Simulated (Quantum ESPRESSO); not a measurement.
# Angle-resolved view of monolayer H-NiS2, part 6 of 8

How far below the vacuum do the levels of monolayer H-NiS2 lie, and where along the normal do they sit?

Quantum ESPRESSO 7.5; DFT, PBEsol, plane waves, ultrasoft GBRV pseudopotentials, scalar-relativistic.

So far. Step 2 (The crystal that the slab is cut from): At this lattice the functional leaves a pressure of -4.8 GPa, which narrows the bands against the functional's own equilibrium. The starting moments died away, so the state found is non-magnetic. Step 6 (Projected DOS and spectra): At the Fermi level the DOS is 1.39 states/eV a cell, and on the broadened curves S 3p holds 49 % of the total there.

## (7) Bands by layer

The bands are solved at chosen points on the fixed potential, and their plane-wave coefficients give each state's share by layer.

bands.in reads:

```
&control
  calculation = 'bands'
  prefix = 'pes'
  outdir = './tmp'
  pseudo_dir = './pp'
  verbosity = 'high'
/
&system
  ibrav = 0
  nat = 3
  ntyp = 2
  ecutwfc = 40.0
  ecutrho = 200.0
  occupations = 'smearing'
  nbnd = 24
  smearing = 'fd'
  degauss = 0.00367
  nspin = 2
  starting_magnetization(2) = 0.056
/
&electrons
  conv_thr = 3e-09
  mixing_beta = 0.3
  electron_maxstep = 120
  mixing_mode = 'local-TF'
  diago_full_acc = .true.
/
ATOMIC_SPECIES
S 32.0600 s_pbesol_v1.4.uspp.F.UPF
Ni 58.6934 ni_pbesol_v1.4.uspp.F.UPF
CELL_PARAMETERS angstrom
 3.403865670 -0.000000000 0.000000000
 -1.701932840 2.947834140 0.000000000
 0.000000000 0.000000000 17.143441100
ATOMIC_POSITIONS crystal
S 0.666666670 0.333333330 0.563408060
Ni 0.333333330 0.666666670 0.500000000
S 0.666666670 0.333333330 0.436591940
K_POINTS crystal
48
 0.33333333 0.33333333 0.00000000 1
 0.31666667 0.31666667 0.00000000 1
 0.30000000 0.30000000 0.00000000 1
 0.28333333 0.28333333 0.00000000 1
 0.26666667 0.26666667 0.00000000 1
 0.25000000 0.25000000 0.00000000 1
 ! [... 40 more points ...]
 0.36666667 0.26666667 0.00000000 1
 0.35000000 0.30000000 0.00000000 1
```

Started as:

```bash
$ OMP_NUM_THREADS=1 mpirun -n 8 pw.x -nk 8 -in bands.in > bands.out
```

The log of the run:

```text
[banner, memory and clock lines left out]
Program PWSCF v.7.5 starts

          URL

     Atomic positions and unit cell read from directory:
     ./tmp/pes.save/

     Message from routine setup:
     using ibrav=0 with symmetry is DISCOURAGED, use correct ibrav instead

     G-vector sticks info

     bravais-lattice index     =            0
     lattice parameter (alat)  =       6.4324  a.u.
     unit-cell volume          =    1160.8338 (a.u.)^3
     number of atoms/cell      =            3
     number of atomic types    =            2
     number of electrons       =        30.00
     number of Kohn-Sham states=           24
     kinetic-energy cutoff     =      40.0000  Ry
     charge density cutoff     =     200.0000  Ry
     Exchange-correlation= SLA  PW   PSX  PSC
                           (   1   4  10   8   0   0   0)

     celldm(1)=   6.432374  celldm(2)=   0.000000  celldm(3)=   0.000000
     celldm(4)=   0.000000  celldm(5)=   0.000000  celldm(6)=   0.000000

     crystal axes: (cart. coord. in units of alat)
               a(1) = (   1.000000  -0.000000   0.000000 )
               a(2) = (  -0.500000   0.866025   0.000000 )
               a(3) = (   0.000000   0.000000   5.036462 )

     reciprocal axes: (cart. coord. in units 2 pi/alat)
               b(1) = (  1.000000  0.577350 -0.000000 )
               b(2) = (  0.000000  1.154701 -0.000000 )
               b(3) = ( -0.000000 -0.000000  0.198552 )

     PseudoPot. # 1 for S  read from file:
     ./pp/s_pbesol_v1.4.uspp.F.UPF
     Pseudo is Ultrasoft + core correction, Zval =  6.0
     Generated by new atomic code, or converted to UPF format
     Using radial grid of  907 points,  6 beta functions with:
                l(1) =   0
                l(2) =   0
                l(3) =   1
                l(4) =   1
                l(5) =   2
                l(6) =   2
     Q(r) pseudized with  8 coefficients,  rinner =    1.300   1.300   1.300
                                                       1.300   1.300

     PseudoPot. # 2 for Ni read from file:
     ./pp/ni_pbesol_v1.4.uspp.F.UPF
     Pseudo is Ultrasoft + core correction, Zval = 18.0
     Generated by new atomic code, or converted to UPF format
     Using radial grid of  865 points,  6 beta functions with:
                l(1) =   0
                l(2) =   0
                l(3) =   1
                l(4) =   1
                l(5) =   2
                l(6) =   2
     Q(r) pseudized with 10 coefficients,  rinner =    0.980   0.980   0.980
                                                       0.980   0.980

     atomic species   valence    mass     pseudopotential
     S                 6.00    32.06000     S ( 1.00)
     Ni               18.00    58.69340     Ni( 1.00)

     Starting magnetic structure
     atomic species   magnetization
     S               0.000
     Ni              0.056

     12 Sym. Ops. (no inversion) found

                                    s                        frac. trans.

      isym =  1     identity

 cryst.   s( 1) = (     1          0          0      )
                  (     0          1          0      )
                  (     0          0          1      )

 cart.    s( 1) = (  1.0000000 -0.0000000  0.0000000 )
                  (  0.0000000  1.0000000  0.0000000 )
                  (  0.0000000  0.0000000  1.0000000 )

      isym =  2     180 deg rotation - cart. axis [0,1,0]

 cryst.   s( 2) = (    -1          0          0      )
                  (     1          1          0      )
                  (     0          0         -1      )

 cart.    s( 2) = ( -1.0000000 -0.0000000  0.0000000 )
                  (  0.0000000  1.0000000  0.0000000 )
                  (  0.0000000  0.0000000 -1.0000000 )

      isym =  3     120 deg rotation - cryst. axis [0,0,1]

 cryst.   s( 3) = (     0          1          0      )
                  (    -1         -1          0      )
                  (     0          0          1      )

 cart.    s( 3) = ( -0.5000000 -0.8660254  0.0000000 )
                  (  0.8660254 -0.5000000  0.0000000 )
                  (  0.0000000  0.0000000  1.0000000 )

      isym =  4     120 deg rotation - cryst. axis [0,0,-1]

 cryst.   s( 4) = (    -1         -1          0      )
                  (     1          0          0      )
                  (     0          0          1      )

 cart.    s( 4) = ( -0.5000000  0.8660254  0.0000000 )
                  ( -0.8660254 -0.5000000  0.0000000 )
                  (  0.0000000  0.0000000  1.0000000 )

      isym =  5     180 deg rotation - cryst. axis [1,-1,0]

 cryst.   s( 5) = (     0         -1          0      )
[...]
cart.    s( 5) = (  0.5000000 -0.8660254  0.0000000 )
[...]
isym =  6     180 deg rotation - cryst. axis [2,1,0]

 cryst.   s( 6) = (     1          1          0      )
[...]
cart.    s( 6) = (  0.5000000  0.8660254  0.0000000 )
[...]
isym =  7     inv. 180 deg rotation - cart. axis [0,0,1]

 cryst.   s( 7) = (     1          0          0      )
[...]
cart.    s( 7) = (  1.0000000 -0.0000000  0.0000000 )
[...]
isym =  8     inv. 180 deg rotation - cart. axis [1,0,0]

 cryst.   s( 8) = (    -1          0          0      )
[...]
cart.    s( 8) = ( -1.0000000 -0.0000000  0.0000000 )
[...]
isym =  9     inv.  60 deg rotation - cryst. axis [0,0,1]

 cryst.   s( 9) = (    -1         -1          0      )
[...]
cart.    s( 9) = ( -0.5000000  0.8660254  0.0000000 )
[...]
isym = 10     inv.  60 deg rotation - cryst. axis [0,0,-1]

 cryst.   s(10) = (     0          1          0      )
[...]
cart.    s(10) = ( -0.5000000 -0.8660254  0.0000000 )
[...]
isym = 11     inv. 180 deg rotation - cryst. axis [0,1,0]

 cryst.   s(11) = (     1          1          0      )
                  (     0         -1          0      )
                  (     0          0          1      )

 cart.    s(11) = (  0.5000000  0.8660254  0.0000000 )
                  (  0.8660254 -0.5000000  0.0000000 )
                  (  0.0000000  0.0000000  1.0000000 )

      isym = 12     inv. 180 deg rotation - cryst. axis [1,1,0]

 cryst.   s(12) = (     0         -1          0      )
                  (    -1          0          0      )
                  (     0          0          1      )

 cart.    s(12) = (  0.5000000 -0.8660254  0.0000000 )
                  ( -0.8660254 -0.5000000  0.0000000 )
                  (  0.0000000  0.0000000  1.0000000 )

   Cartesian axes

[...]
cart. coord. in units 2pi/alat
        k(    1) = (   0.3333333   0.5773503   0.0000000), wk =   0.0208333
        k(    2) = (   0.3166667   0.5484828   0.0000000), wk =   0.0208333
        k(    3) = (   0.3000000   0.5196152   0.0000000), wk =   0.0208333
        k(    4) = (   0.2833333   0.4907477   0.0000000), wk =   0.0208333
        k(    5) = (   0.2666667   0.4618802   0.0000000), wk =   0.0208333
        k(    6) = (   0.2500000   0.4330127   0.0000000), wk =   0.0208333
        k(    7) = (   0.2333333   0.4041452   0.0000000), wk =   0.0208333
        k(    8) = (   0.2166667   0.3752777   0.0000000), wk =   0.0208333
        k(    9) = (   0.2000000   0.3464102   0.0000000), wk =   0.0208333
        k(   10) = (   0.1833333   0.3175426   0.0000000), wk =   0.0208333
        k(   11) = (   0.1666667   0.2886751   0.0000000), wk =   0.0208333
        k(   12) = (   0.1500000   0.2598076   0.0000000), wk =   0.0208333
        k(   13) = (   0.1333333   0.2309401   0.0000000), wk =   0.0208333
        k(   14) = (   0.1166667   0.2020726   0.0000000), wk =   0.0208333
        k(   15) = (   0.1000000   0.1732051   0.0000000), wk =   0.0208333
        k(   16) = (   0.0833333   0.1443376   0.0000000), wk =   0.0208333
[...]
cryst. coord.
[...]
k(   41) = (   0.4666667   0.0666667   0.0000000), wk =   0.0208333
        k(   42) = (   0.4500000   0.1000000   0.0000000), wk =   0.0208333
        k(   43) = (   0.4333333   0.1333333   0.0000000), wk =   0.0208333
        k(   44) = (   0.4166667   0.1666667   0.0000000), wk =   0.0208333
        k(   45) = (   0.4000000   0.2000000   0.0000000), wk =   0.0208333
        k(   46) = (   0.3833333   0.2333333   0.0000000), wk =   0.0208333
        k(   47) = (   0.3666667   0.2666667   0.0000000), wk =   0.0208333
        k(   48) = (   0.3500000   0.3000000   0.0000000), wk =   0.0208333

     Dense  grid:    55519 G-vectors     FFT dimensions: (  30,  30, 150)

     Smooth grid:    39581 G-vectors     FFT dimensions: (  25,  25, 135)

     Dynamical RAM for                 wfc:       1.82 MB

     Dynamical RAM for     wfc (w. buffer):       1.82 MB

     Dynamical RAM for           str. fact:       1.69 MB

     Dynamical RAM for           local pot:       0.00 MB

     Dynamical RAM for          nlocal pot:       4.09 MB

     Dynamical RAM for                qrad:       2.27 MB

     Dynamical RAM for          rho,v,vnew:      11.26 MB

     Dynamical RAM for           G-vectors:       3.48 MB

     Dynamical RAM for          h,s,v(r/c):       0.11 MB

     Dynamical RAM for          <psi|beta>:       0.02 MB

     Dynamical RAM for                 psi:       3.63 MB

     Dynamical RAM for                hpsi:       3.63 MB

     Dynamical RAM for                spsi:       3.63 MB

     Dynamical RAM for      wfcinit/wfcrot:       3.65 MB

     Dynamical RAM for           addusdens:      21.49 MB

     Check: negative core charge=   -0.000004
     Generating pointlists ...
     new r_m :   0.2635 (alat units)  1.6947 (a.u.) for type    1
     new r_m :   0.2722 (alat units)  1.7506 (a.u.) for type    2

     The potential is recalculated from file :
     ./tmp/pes.save/charge-density

     negative rho (up, down):  4.209E-04 4.209E-04
     Starting wfcs are   21 randomized atomic wfcs +    3 random wfcs

     Band Structure Calculation
     Davidson diagonalization with overlap

     Computing kpt #:     1  of    12 on this pool

     Computing kpt #:     2  of    12 on this pool

     Computing kpt #:     3  of    12 on this pool

     Computing kpt #:     4  of    12 on this pool

     Computing kpt #:     5  of    12 on this pool

     Computing kpt #:     6  of    12 on this pool

     Computing kpt #:     7  of    12 on this pool

     Computing kpt #:     8  of    12 on this pool

     Computing kpt #:     9  of    12 on this pool

     Computing kpt #:    10  of    12 on this pool

     Computing kpt #:    11  of    12 on this pool

     Computing kpt #:    12  of    12 on this pool

     ethr =  1.00E-11,  avg # of iterations = 66.4

     End of band structure calculation

 ------ SPIN UP ------------

          k = 0.3333 0.5774 0.0000 (  4968 PWs)   bands (ev):

  -103.7554 -64.6844 -64.1449 -64.1441 -16.0900 -12.1304  -7.1265  -6.6434
    -5.6140  -5.5034  -3.9217  -2.8296  -2.8006  -2.5786  -1.4924  -0.0559
     1.9451   5.1774   5.8645   7.8327   8.2003   8.4562   8.4940   8.6963

          k = 0.3167 0.5485 0.0000 (  4960 PWs)   bands (ev):

  -103.7554 -64.6844 -64.1449 -64.1440 -16.0953 -12.1352  -7.1839  -6.5662
    -5.6173  -5.4942  -3.9327  -2.8521  -2.7698  -2.5614  -1.4930  -0.0470
     1.9381   5.1454   5.9223   7.7279   8.0622   8.3657   8.5063   8.6335

          k = 0.3000 0.5196 0.0000 (  4946 PWs)   bands (ev):

  -103.7554 -64.6844 -64.1450 -64.1438 -16.1126 -12.1504  -7.2867  -6.4034
    -5.6286  -5.4652  -3.9607  -2.8786  -2.7173  -2.5126  -1.4929  -0.0229
     1.9150   5.0804   6.0627   7.5318   7.7737   8.0016   8.4448   8.5545

          k = 0.2833 0.4907 0.0000 (  4952 PWs)   bands (ev):

  -103.7554 -64.6844 -64.1451 -64.1436 -16.1431 -12.1772  -7.3755  -6.2170
    -5.6490  -5.4150  -3.9971  -2.8961  -2.6528  -2.4392  -1.4895   0.0124
     1.8732   5.0178   6.2409   7.3249   7.4417   7.5796   8.1720   8.5255

          k = 0.2667 0.4619 0.0000 (  4918 PWs)   bands (ev):

  -103.7554 -64.6844 -64.1450 -64.1433 -16.1873 -12.2156  -7.4321  -6.0328
    -5.6764  -5.3427  -4.0339  -2.9002  -2.5750  -2.3471  -1.4790   0.0554
     1.8114   4.9700   6.4182   7.0739   7.0997   7.2475   7.8441   8.2156

          k = 0.2500 0.4330 0.0000 (  4932 PWs)   bands (ev):

  -103.7554 -64.6844 -64.1450 -64.1431 -16.2451 -12.2654  -7.4514  -5.8809
[...]
k = 0.2333 0.4041 0.0000 (  4949 PWs)   bands (ev):

[...]
k = 0.2167 0.3753 0.0000 (  4949 PWs)   bands (ev):

[...]
k = 0.2000 0.3464 0.0000 (  4955 PWs)   bands (ev):

[...]
k = 0.1833 0.3175 0.0000 (  4987 PWs)   bands (ev):

[...]
k = 0.1667 0.2887 0.0000 (  4971 PWs)   bands (ev):

[...]
k = 0.1500 0.2598 0.0000 (  4989 PWs)   bands (ev):

[...]
k = 0.1333 0.2309 0.0000 (  4983 PWs)   bands (ev):

[...]
k = 0.1167 0.2021 0.0000 (  4991 PWs)   bands (ev):

[...]
k = 0.1000 0.1732 0.0000 (  4993 PWs)   bands (ev):

[...]
k = 0.0833 0.1443 0.0000 (  5001 PWs)   bands (ev):

[...]
------ SPIN DOWN ----------

[...]
k = 0.4667 0.3464 0.0000 (  4930 PWs)   bands (ev):

[...]
k = 0.4500 0.3753 0.0000 (  4940 PWs)   bands (ev):

[...]
k = 0.4333 0.4041 0.0000 (  4938 PWs)   bands (ev):

[...]
k = 0.4167 0.4330 0.0000 (  4940 PWs)   bands (ev):

[...]
k = 0.4000 0.4619 0.0000 (  4948 PWs)   bands (ev):

[...]
k = 0.3833 0.4907 0.0000 (  4952 PWs)   bands (ev):

[...]
-5.6142  -5.4355  -4.0285  -2.8698  -2.6929  -2.4429  -1.5133   0.0472
     1.9014   4.9411   6.2505   6.7362   7.7683   8.1457   8.1501   8.4944

          k = 0.3667 0.5196 0.0000 (  4938 PWs)   bands (ev):

  -103.7555 -64.6844 -64.1451 -64.1438 -16.1071 -12.1459  -7.3236  -6.3764
    -5.6192  -5.4714  -3.9710  -2.8656  -2.7342  -2.5128  -1.5001  -0.0122
     1.9235   5.0506   6.0844   7.2265   7.9376   8.2947   8.3586   8.6582

          k = 0.3500 0.5485 0.0000 (  4946 PWs)   bands (ev):

  -103.7555 -64.6844 -64.1450 -64.1440 -16.0946 -12.1346  -7.1906  -6.5606
    -5.6162  -5.4949  -3.9341  -2.8487  -2.7736  -2.5612  -1.4938  -0.0456
     1.9392   5.1405   5.9265   7.6647   8.1030   8.4265   8.4579   8.7080

     XML data file, pseudopotentials, collected wavefunctions

                                        0.00s GPU  (     927 calls)
```

Wall time 21 s (8 MPI ranks of Arm Neoverse V2, shared host).

A(k,E), total, spin up over k along the path and E. Zero: Fermi level.

Ten even steps from '_' (0.02 eV⁻¹) to '@' (4.72 eV⁻¹), each cell a mean:
```
__________________--==------====..____________..____________
____________________..--::--::______________________________
______________________......________________________________
::::::::..________________________________..::::::::::::::::
______..::::..________________________..::::....____________
____________::--::................--==--::::::::::..________
__....::::::----==++**%%@@%%**++++--::....______..::::::..__
::::....________..++%%##**##%%++::____________________..::::
____________..::**++::........++**--..______________________
::::::::::--++**--..____________::++**--::..______........::
....::::--++==......::::::::::......--******======--::::::..
::--==++==::::::::::..........::::::::::::==++**++++====--::
##**++==--::..______________________..::::--------==++++**##
........____________..........________________________......
--::::::::::::--==++++++++++++++++--::..____________..::::--
____......::----::..__________....--====------------::..____
____....----......______________....::--++++++++++--..______
++++======----::----==++++++==----::........::::--==++++++++
..::====----::::--::..........::--::::::::::::::::::----::..
::::..______..........______......::..________________..::::
--::____....::::::::::::::::::::::::::..________________..--
....::::::..__________________________::::..______..::::::..
```
Columns: k along the path (Å⁻¹) from 0 to 2.91; rows upwards: E (eV) from -7.7 to 3.7.

A(k,E), total, spin dn over k along the path and E. Zero: Fermi level.

Ten even steps from '0' (0.02 eV⁻¹) to '9' (4.72 eV⁻¹), each cell a mean:
```
000000000343334410000001000000
000000000013232000000000000000
000000000001110000000000000000
222210000000000000000122222222
000122100000000000012211000000
000000232111111113432222210000
011222334568986553211000122210
221100001587678520000000000122
000000126521111563100000000000
222223563100000025632100011112
112235411122222111366644432221
234542222211111222222456554432
765432100000000000122333345567
111100000011111000000000000111
322222234555555553210000001223
001112332100000113443333332100
001133111000000011235555531000
554443323345554332111122345555
124433223211111232222222223321
221000111110001112100000000122
320011222222222222210000000013
112221000000000000022100012221
```
Columns: k along the path (Å⁻¹) from 0 to 2.91; rows upwards: E (eV) from -7.7 to 3.7.

A(k,E), top over k along the path and E. Zero: Fermi level.

Ten even steps from '0' (0.01 eV⁻¹) to '9' (0.98 eV⁻¹), each cell a mean:
```
000000002565655520000011000000
000000000012221000000000000000
100000000000100000000000000001
555420000000000000001245555555
001245310000000000145421111000
000001453111111125753222210000
111233447877777885211000122211
222110011499999520000000000122
000000014521112452000000000000
000011342000000024410000000000
000123310112221101244322211000
123321112111011122111233333321
221111100000000000011111111122
000000000000000000000000000000
222111111111111111000000001122
001111110000000001221111111100
000111000000000000013333221000
665421110111111100001123345666
234555432100000123455555554332
110001122211111222211000000011
100001123455555432200000000001
001110000000000000011000000100
```
Columns: k along the path (Å⁻¹) from 0 to 2.91; rows upwards: E (eV) from -7.7 to 3.7.

A(k,E), middle over k along the path and E. Zero: Fermi level.

Ten even steps from '_' (0.03 eV⁻¹) to '@' (7.04 eV⁻¹), each cell a mean:
```
__________________..::______..::____________________________
____________________..::..::::______________________________
______________________..::..________________________________
::::....____________________________________........::::::::
________......________________________..::....______________
____________..::....__......__....::----::::::::::..________
__......::::::::--==++%%@@%%**====--....________..::::....__
::::....________..==%%**++**%%++::____________________..::::
____________..--****::______..++**==::______________________
::::::::----++##--..____________::****==::..______....::::::
::::::::--++++......::::::::::......--**##**++++====--::::::
::--==**++--::----::..........::::--::::::==********++==--::
%%%%**++==--..______________________..::--------==++**##%%%%
........__________....::::::....____________________........
::::::::::::::--++****************==::....__________..::::::
____......::====::....________..::--++++========----::..____
______..----::......................::==******++++--..______
==========--------==++********==--::::......::::::==++======
..::----::::::::----::........----::................::--::..
----..______........__________........________________..----
--::..__..::::::..................::::..________________..--
..::::--::..__________________________::::..______..::--::..
```
Columns: k along the path (Å⁻¹) from 0 to 2.91; rows upwards: E (eV) from -7.7 to 3.7.

(Part 6 of 8 ends here.)

[Logs are printed without paths, hosts, clocks, repeated set-up lines and the standing remarks that a program may print on its own settings, such as how far it seeks lower states.]

[Hosts, paths, dates, database ids (printed as entryN), source tags and the programs' standing remarks are cut or masked in the printed files.]

[Maps of the electrostatic potential energy from the unnamed code leave out the sawtooth potential of an applied field or a dipole correction, so their vacuum need not be flat; work functions include it.]
